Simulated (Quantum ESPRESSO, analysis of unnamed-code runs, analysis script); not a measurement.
# How much does a low cutoff cost V_O in SnO2 (P4_2/mnm)? (Quantum ESPRESSO)

Aim: the levels and formation energies of V_O in SnO2 (P4_2/mnm), first at a low plane-wave cutoff, which gives cheap structures, then at a higher one. The model is a cell of 72 host atoms with 1 O taken out.

Method: two cutoffs on one cell, in Quantum ESPRESSO 7.5.

**1. Starting point**

The cell holds 71 atoms: 24 Sn and 47 O. Its edges and angles: a = 9.445 Å, b = 9.445 Å, c = 9.540 Å, α = 90.0°, β = 90.0°, γ = 90.0°. It derives from SnO2 (space group P4_2/mnm). Nearest the centre at fractional (0.403, 0.597, 0.500): Sn25 at 2.04 Å, Sn61 at 2.05 Å, Sn67 at 2.05 Å, O44 at 2.60 Å, O64 at 2.89 Å, O28 at 2.89 Å, O12 at 2.89 Å, O29 at 2.89 Å.

Structure file:

```
CELL_PARAMETERS angstrom
9.44489 0.00000 0.00000
0.00000 9.44489 0.00000
0.00000 0.00000 9.54039
ATOMIC_POSITIONS crystal
Sn 0.25000 0.25000 0.16667
Sn 0.00000 0.00000 0.00000
O 0.09720 0.40280 0.16667
O 0.40280 0.09720 0.16667
O 0.15280 0.15280 0.00000
O 0.34720 0.34720 0.00000
Sn 0.25000 0.25000 0.50000
Sn 0.00000 0.00000 0.33333
O 0.09720 0.40280 0.50000
O 0.40280 0.09720 0.50000
O 0.15280 0.15280 0.33333
O 0.34720 0.34720 0.33333
Sn 0.25000 0.25000 0.83333
Sn 0.00000 0.00000 0.66667
O 0.09720 0.40280 0.83333
O 0.40280 0.09720 0.83333
O 0.15280 0.15280 0.66667
O 0.34720 0.34720 0.66667
Sn 0.25000 0.75000 0.16667
Sn 0.00000 0.50000 0.00000
O 0.09720 0.90280 0.16667
O 0.40280 0.59720 0.16667
O 0.15280 0.65280 0.00000
O 0.34720 0.84720 0.00000
Sn 0.25000 0.75000 0.50000
Sn 0.00000 0.50000 0.33333
O 0.09720 0.90280 0.50000
O 0.15280 0.65280 0.33333
O 0.34720 0.84720 0.33333
Sn 0.25000 0.75000 0.83333
Sn 0.00000 0.50000 0.66667
O 0.09720 0.90280 0.83333
O 0.40280 0.59720 0.83333
O 0.15280 0.65280 0.66667
O 0.34720 0.84720 0.66667
Sn 0.75000 0.25000 0.16667
Sn 0.50000 0.00000 0.00000
O 0.59720 0.40280 0.16667
O 0.90280 0.09720 0.16667
O 0.65280 0.15280 0.00000
O 0.84720 0.34720 0.00000
Sn 0.75000 0.25000 0.50000
Sn 0.50000 0.00000 0.33333
O 0.59720 0.40280 0.50000
O 0.90280 0.09720 0.50000
O 0.65280 0.15280 0.33333
O 0.84720 0.34720 0.33333
Sn 0.75000 0.25000 0.83333
Sn 0.50000 0.00000 0.66667
O 0.59720 0.40280 0.83333
O 0.90280 0.09720 0.83333
O 0.65280 0.15280 0.66667
O 0.84720 0.34720 0.66667
Sn 0.75000 0.75000 0.16667
Sn 0.50000 0.50000 0.00000
O 0.59720 0.90280 0.16667
O 0.90280 0.59720 0.16667
O 0.65280 0.65280 0.00000
O 0.84720 0.84720 0.00000
Sn 0.75000 0.75000 0.50000
Sn 0.50000 0.50000 0.33333
O 0.59720 0.90280 0.50000
O 0.90280 0.59720 0.50000
O 0.65280 0.65280 0.33333
O 0.84720 0.84720 0.33333
Sn 0.75000 0.75000 0.83333
Sn 0.50000 0.50000 0.66667
O 0.59720 0.90280 0.83333
O 0.90280 0.59720 0.83333
O 0.65280 0.65280 0.66667
O 0.84720 0.84720 0.66667
```

Known beforehand: the electronic dielectric constant, (4.58, 4.58, 4.84) along x, y and z, and the static one, (13.34, 13.34, 10.15) along x, y and z, from a response run on this crystal (DFPT, PBEsol, ph.x of Quantum ESPRESSO) at that run's own cell.

The relaxed host is scaled by −1.1 % along all axes; the dielectric constants are those of the unstrained host.

The cell's shortest repeat is 9.4 Å.

**2. The charge states at 27 Ry**

Each charge needs its own total energy at its own relaxed structure. The first state starts from small random displacements of the atoms near the defect, and the others from the structure of a charge already relaxed. A uniform background keeps charged cells neutral.

Method: Quantum ESPRESSO plane-wave DFT, PBEsol, GBRV 1.5 PBEsol potentials. One state in full; the table below says how the others differ.

Contents of pw.in:

```
&CONTROL
  calculation = 'relax'
  prefix = 'pwscf'
  outdir = './tmp'
  pseudo_dir = './pseudo'
  tprnfor = .true.
  disk_io = 'low'
  nstep = 70
  forc_conv_thr = 0.0019
  etot_conv_thr = 0.0001
/
&SYSTEM
  ibrav = 0
  nat = 71
  ntyp = 2
  ecutwfc = 27
  ecutrho = 216
  nbnd = 312
  occupations = 'fixed'
  tot_charge = 2
  nosym = .true.
/
&ELECTRONS
  conv_thr = 7d-08
  electron_maxstep = 100
  mixing_beta = 0.5
/
&IONS
  ion_dynamics = 'bfgs'
/
ATOMIC_SPECIES
Sn   118.7100 sn_pbesol_v1.4.uspp.F.UPF
O     15.9990 o_pbesol_v1.2.uspp.F.UPF
CELL_PARAMETERS angstrom
   9.4448861820    0.0000000000    0.0000000000
   0.0000000000    9.4448861820    0.0000000000
   0.0000000000    0.0000000000    9.5403883203
ATOMIC_POSITIONS crystal
Sn     0.2500000000    0.2500000000    0.1666666666
Sn     0.0000000000    0.0000000000    0.0000000000
[... 9 atom lines left out ...]
O      0.3498918632    0.3436700095    0.3304790431
[... 5 atom lines left out ...]
O      0.3426140455    0.3447764093    0.6676926967
[... 6 atom lines left out ...]
Sn     0.2465663055    0.7509468510    0.4961227933
[... 2 atom lines left out ...]
O      0.1515146271    0.6554149012    0.3377079674
O      0.3435604114    0.8507159646    0.3348719992
[... 4 atom lines left out ...]
O      0.1560515387    0.6552423978    0.6700165427
O      0.3475202421    0.8420996630    0.6680232005
[... 8 atom lines left out ...]
O      0.5983545843    0.4045867692    0.4952013300
[... 16 atom lines left out ...]
Sn     0.4966467964    0.4998169513    0.3373847479
[... 2 atom lines left out ...]
O      0.6527988534    0.6571586271    0.3303635741
[... 2 atom lines left out ...]
Sn     0.4963945711    0.5013246514    0.6702731709
[... 2 atom lines left out ...]
O      0.6528127825    0.6505912686    0.6619022716
O      0.8472032907    0.8472032907    0.6666666667
K_POINTS crystal
1
0.25 0.25 0.25 1.0
```

Contents of pp_potential.in:

```
&INPUTPP
  prefix = 'pwscf'
  outdir = './tmp'
  filplot = 'potential.dat'
  plot_num = 11
/
&PLOT
  nfile = 1
  filepp(1) = 'potential.dat'
  iflag = 3
  output_format = 6
  fileout = 'potential.cube'
/
```

On the command line:

```sh
$ OMP_NUM_THREADS=1 mpirun -n 4 pw.x -in pw.in > pw.out
$ OMP_NUM_THREADS=1 mpirun -n 4 pp.x -in pp_potential.in > pp_potential.out
```

The program printed:

```text
[shortened: banners, details of potentials and solvers, and blank lines are left out]
     one sub-group per band group will be used
     scalapack distributed-memory algorithm (size of sub-group:  2*  2 procs)
     bravais-lattice index     =            0
     lattice parameter (alat)  =      17.8482  a.u.
     unit-cell volume          =    5743.2287 (a.u.)^3
     number of atoms/cell      =           71
     number of atomic types    =            2
     number of electrons       =       616.00
     number of Kohn-Sham states=          312
     kinetic-energy cutoff     =      27.0000  Ry
     charge density cutoff     =     216.0000  Ry
     scf convergence threshold =      7.0E-08
     mixing beta               =       0.5000
     number of iterations used =            8  plain     mixing
     energy convergence thresh.=      1.0E-04
     force convergence thresh. =      1.9E-03
     Exchange-correlation= SLA  PW   PSX  PSC
                           (   1   4  10   8   0   0   0)
[...]
total energy              =   -5329.26165743 Ry
     estimated scf accuracy    <       0.00000001 Ry
     iteration #  8     ecut=    27.00 Ry     beta= 0.50
[...]
k = 0.2500 0.2500 0.2475 ( 13609 PWs)   bands (ev):
   -11.8133 -11.6741 -11.6305 -11.6052 -11.4957 -11.4648 -11.3350 -11.3062
[...]
highest occupied, lowest unoccupied level (ev):     9.2887   11.2626
!    total energy              =   -5329.26165743 Ry
     estimated scf accuracy    <          2.1E-10 Ry
[...]
convergence has been achieved in   8 iterations
     Forces acting on atoms (cartesian axes, Ry/au):
     atom    1 type  1   force =    -0.00011673    0.00010939   -0.00057883
[...]
Total force =     0.006168     Total SCF correction =     0.000057
[...]
bfgs converged in  15 scf cycles and  14 bfgs steps
[...]
End of BFGS Geometry Optimization
     Final energy             =   -5329.2616574293 Ry
[...]
ATOMIC_POSITIONS (crystal)
Sn               0.2486128849        0.2509043623        0.1664118535
[...]
JOB DONE.
```

Elapsed: 29 min, on 4 MPI ranks of Arm Neoverse V1, shared host; peak memory 1.6 GiB.

The runs, on 4 MPI ranks of Arm Neoverse V1, shared host:

| charge | moment held (μB) | k-points | occupations | outcome | force calls | largest force component (eV/Å) | time |
| --- | --- | --- | --- | --- | --- | --- | --- |
| +2 | no spin | one point at (¼, ¼, ¼) | fixed | converged | 15 | 0.032 | 29 min |
| 0 | no spin | one point at (¼, ¼, ¼) | fixed | converged | 16 | 0.028 | 33 min |
| +1 | 1 | one point at (¼, ¼, ¼) | fixed | converged | 11 | 0.031 | 41 min |

**3. The charge states at 40 Ry**

Each charge needs its own total energy at its own relaxed structure. These runs start from structures relaxed at a lower cutoff in the same cell. A uniform background keeps charged cells neutral.

Method: Quantum ESPRESSO plane-wave DFT, PBEsol, GBRV 1.5 PBEsol potentials. One state in full; the table below says how the others differ.

Contents of pw.in:

```
&CONTROL
  calculation = 'relax'
  prefix = 'pwscf'
  outdir = './tmp'
  pseudo_dir = './pseudo'
  tprnfor = .true.
  disk_io = 'low'
  nstep = 70
  forc_conv_thr = 0.00097
  etot_conv_thr = 0.0001
/
&SYSTEM
  ibrav = 0
  nat = 71
  ntyp = 2
  ecutwfc = 40
  ecutrho = 324
  nbnd = 312
  occupations = 'fixed'
  tot_charge = 2
  nosym = .true.
/
&ELECTRONS
  conv_thr = 7d-08
  electron_maxstep = 100
  mixing_beta = 0.5
/
&IONS
  ion_dynamics = 'bfgs'
/
ATOMIC_SPECIES
Sn   118.7100 sn_pbesol_v1.4.uspp.F.UPF
O     15.9990 o_pbesol_v1.2.uspp.F.UPF
CELL_PARAMETERS angstrom
   9.4448861820    0.0000000000    0.0000000000
   0.0000000000    9.4448861820    0.0000000000
   0.0000000000    0.0000000000    9.5403883203
ATOMIC_POSITIONS crystal
Sn     0.2486128849    0.2509043623    0.1664118535
Sn     0.0057474950   -0.0058205068   -0.0000230945
[... 9 atom lines left out ...]
O      0.3457858065    0.3551207150    0.3365967452
[... 5 atom lines left out ...]
O      0.3456592299    0.3553411514    0.6632788983
[... 6 atom lines left out ...]
Sn     0.2342964905    0.7658813720    0.4998829978
[... 2 atom lines left out ...]
O      0.1623857341    0.6459870409    0.3394743088
O      0.3542957885    0.8375302821    0.3393819060
[... 4 atom lines left out ...]
O      0.1623297548    0.6462237026    0.6605542665
O      0.3543268085    0.8374349590    0.6604592490
[... 8 atom lines left out ...]
O      0.5883546529    0.4118737569    0.5000026700
[... 16 atom lines left out ...]
Sn     0.5118188899    0.4881283519    0.3198623451
[... 2 atom lines left out ...]
O      0.6444647037    0.6546002883    0.3367644568
[... 2 atom lines left out ...]
Sn     0.5118776833    0.4882618904    0.6802819991
[... 2 atom lines left out ...]
O      0.6446413709    0.6545483051    0.6635325439
O      0.8458111616    0.8474688899    0.6670151368
K_POINTS crystal
1
0.25 0.25 0.25 1.0
```

pp_potential.in is that of step 2.

The program printed:

```text
[shortened: banners, details of potentials and solvers, and blank lines are left out]
[banner, memory and clock lines left out]
     one sub-group per band group will be used
     bravais-lattice index     =            0
     lattice parameter (alat)  =      17.8482  a.u.
     unit-cell volume          =    5743.2287 (a.u.)^3
     number of atoms/cell      =           71
     number of atomic types    =            2
     number of electrons       =       616.00
     number of Kohn-Sham states=          312
     kinetic-energy cutoff     =      40.0000  Ry
     charge density cutoff     =     324.0000  Ry
     scf convergence threshold =      7.0E-08
     mixing beta               =       0.5000
     number of iterations used =            8  plain     mixing
     energy convergence thresh.=      1.0E-04
     force convergence thresh. =      9.7E-04
     Exchange-correlation= SLA  PW   PSX  PSC
                           (   1   4  10   8   0   0   0)
     nstep                     =           70
[...]
energy             new  =   -5332.0054129567 Ry
     new trust radius        =       0.0022108758 bohr
[...]
ATOMIC_POSITIONS (crystal)
Sn               0.2485860830        0.2509003201        0.1663633710
[...]
Self-consistent Calculation
[...]
k = 0.2500 0.2500 0.2475 ( 24529 PWs)   bands (ev):
   -11.8688 -11.7364 -11.6964 -11.6699 -11.5653 -11.5303 -11.4023 -11.3719
[...]
highest occupied, lowest unoccupied level (ev):     9.2895   11.2941
!    total energy              =   -5332.00559712 Ry
[...]
convergence has been achieved in   7 iterations
     Forces acting on atoms (cartesian axes, Ry/au):
     atom    1 type  1   force =     0.00019029    0.00024269    0.00037796
[...]
Total force =     0.004742     Total SCF correction =     0.000078
[...]
bfgs converged in   5 scf cycles and   4 bfgs steps
[...]
End of BFGS Geometry Optimization
     Final energy             =   -5332.0055971199 Ry
[...]
ATOMIC_POSITIONS (crystal)
Sn               0.2485889234        0.2510041889        0.1662707205
```

It took 15 min on 4 MPI ranks; peak memory 3.1 GiB; 59 min of CPU time.

The runs, on 4 MPI ranks of Arm Neoverse V1, shared host:

| charge | moment held (μB) | k-points | occupations | outcome | force calls | largest force component (eV/Å) | time |
| --- | --- | --- | --- | --- | --- | --- | --- |
| +2 | no spin | one point at (¼, ¼, ¼) | fixed | converged | 5 | 0.025 | 15 min |
| 0 | no spin | one point at (¼, ¼, ¼) | fixed | converged | 2 | 0.016 | 6.8 min |
| +1 | 1 | one point at (¼, ¼, ¼) | fixed | converged | 2 | 0.024 | 13 min |

**4. Corrections**

A charged cell interacts with its periodic copies and the background. The energy of a point charge, screened by the host's static dielectric constant, removes the leading part. The potential at far atoms (Gaussian weight of 0.7 Å), less the host's and less the model's, gives a shift, which enters times the charge. Each cutoff has its own host run, band edges and elemental references.

The cutoff of 27 Ry, by state, in eV:

| charge | moment (μB) | energy over the host, electrons at the valence top | point-charge term | shift at far sites | its spread | correction |
| --- | --- | --- | --- | --- | --- | --- |
| +2 | 0 | 437.535 | 0.703 | -0.140 | 0.102 | 0.423 |
| 0 | 0 | 440.145 | 0.000 | -0.076 | 0.047 | 0.000 |
| +1 | 1 | 438.964 | 0.176 | -0.111 | 0.044 | 0.064 |

The cutoff of 40 Ry, by state, in eV:

| charge | moment (μB) | energy over the host, electrons at the valence top | point-charge term | shift at far sites | its spread | correction |
| --- | --- | --- | --- | --- | --- | --- |
| +2 | 0 | 437.892 | 0.703 | -0.141 | 0.104 | 0.420 |
| 0 | 0 | 440.510 | 0.000 | -0.075 | 0.047 | 0.000 |
| +1 | 1 | 439.333 | 0.176 | -0.112 | 0.044 | 0.064 |

**5. Side by side**

Gap and levels in eV, each from its own valence top; in brackets without the correction:

| cutoff | gap | (+2/+1) | (+1/0) |
| --- | --- | --- | --- |
| 27 Ry | 1.218 | 1.070 (1.429) | 1.117 (1.181) |
| 40 Ry | 1.254 | 1.085 (1.441) | 1.113 (1.177) |

Formation energies in eV, Fermi level at the valence top, the exchanged atoms taken from or given to their elements:

| charge | 27 Ry | 40 Ry | difference |
| --- | --- | --- | --- |
| +2 | 1.901 | 1.862 | -0.039 |
| +1 | 2.971 | 2.947 | -0.024 |
| 0 | 4.088 | 4.060 | -0.028 |

**6. Outcome**

```
difference in the gap                    : 0.036 eV
largest difference in a level            : 0.015 eV
largest difference in a formation energy : 0.039 eV
```

In words: The corrected levels differ by at most 0.015 eV, at (+2/+1), the gaps by 0.036 eV and the formation energies by 0.039 eV. The cutoff of 27 Ry gives (+2/+1) at 1.07 and (+1/0) at 1.12 eV from the valence top, in doubt (see the remarks), in a gap of 1.22 eV (charges 0 to +2 were run). The cutoff of 40 Ry gives (+2/+1) at 1.08 and (+1/0) at 1.11 eV from the valence top, in doubt (see the remarks), in a gap of 1.25 eV (charges 0 to +2 were run). From the first structures the second relaxations gained at most 0.003 eV. The remarks that follow take the numbers of the cutoff of 40 Ry. (+2/+1) stands at 1.08 eV corrected and at 1.52 eV with the shift of the neutral cell alone and (+1/0) stands at 1.11 eV corrected and at 1.25 eV with the shift of the neutral cell alone; the second value is within 0.25 eV of a band edge or past it. The correction assumes a bound carrier. (+1/0) lies within 0.15 eV of a band edge, inside the error of the method. The cell is strained by -1.05 % along each axis, and the dielectric constants are those of the unstrained crystal. The potential shift scatters over the far sites; times the charge that is up to 0.21 eV, a measure of how far the corrections hold. Under Sn-rich conditions the lowest formation energy of the charges run is negative for Fermi levels from 0.00 to 0.38 eV. The elemental reference is the O2 molecule, taken at 0 K, with no correction of the binding and no zero-point energy. Core time for the states listed: 6.8 h with the cutoff of 27 Ry, the first from displaced ideal sites and the others chained to it, 2.3 h with the cutoff of 40 Ry from relaxed ones, on shared hosts. Two cutoffs alone don't show that the higher one is converged. Limits: one k-point off the zone centre stands for the whole zone; PBEsol makes the gap too small and tends to spread out bound carriers; spin–orbit coupling, which can matter with heavy atoms, is left out.

[Logs are printed without paths, hosts, clocks, repeated set-up lines and the standing remarks that a program may print on its own settings, such as how far it seeks lower states.]

[Hosts, paths, dates, database ids (printed as entryN), source tags and the programs' standing remarks are cut or masked in the printed files.]

[Where a table of states has a column of steps, it counts the stored structures, which are thinned; the runs took as many ionic steps or more.]

[For some hosts the program warned that the k-mesh of the response run may be too coarse for force constants and the static dielectric constant; such warnings are not shown here.]
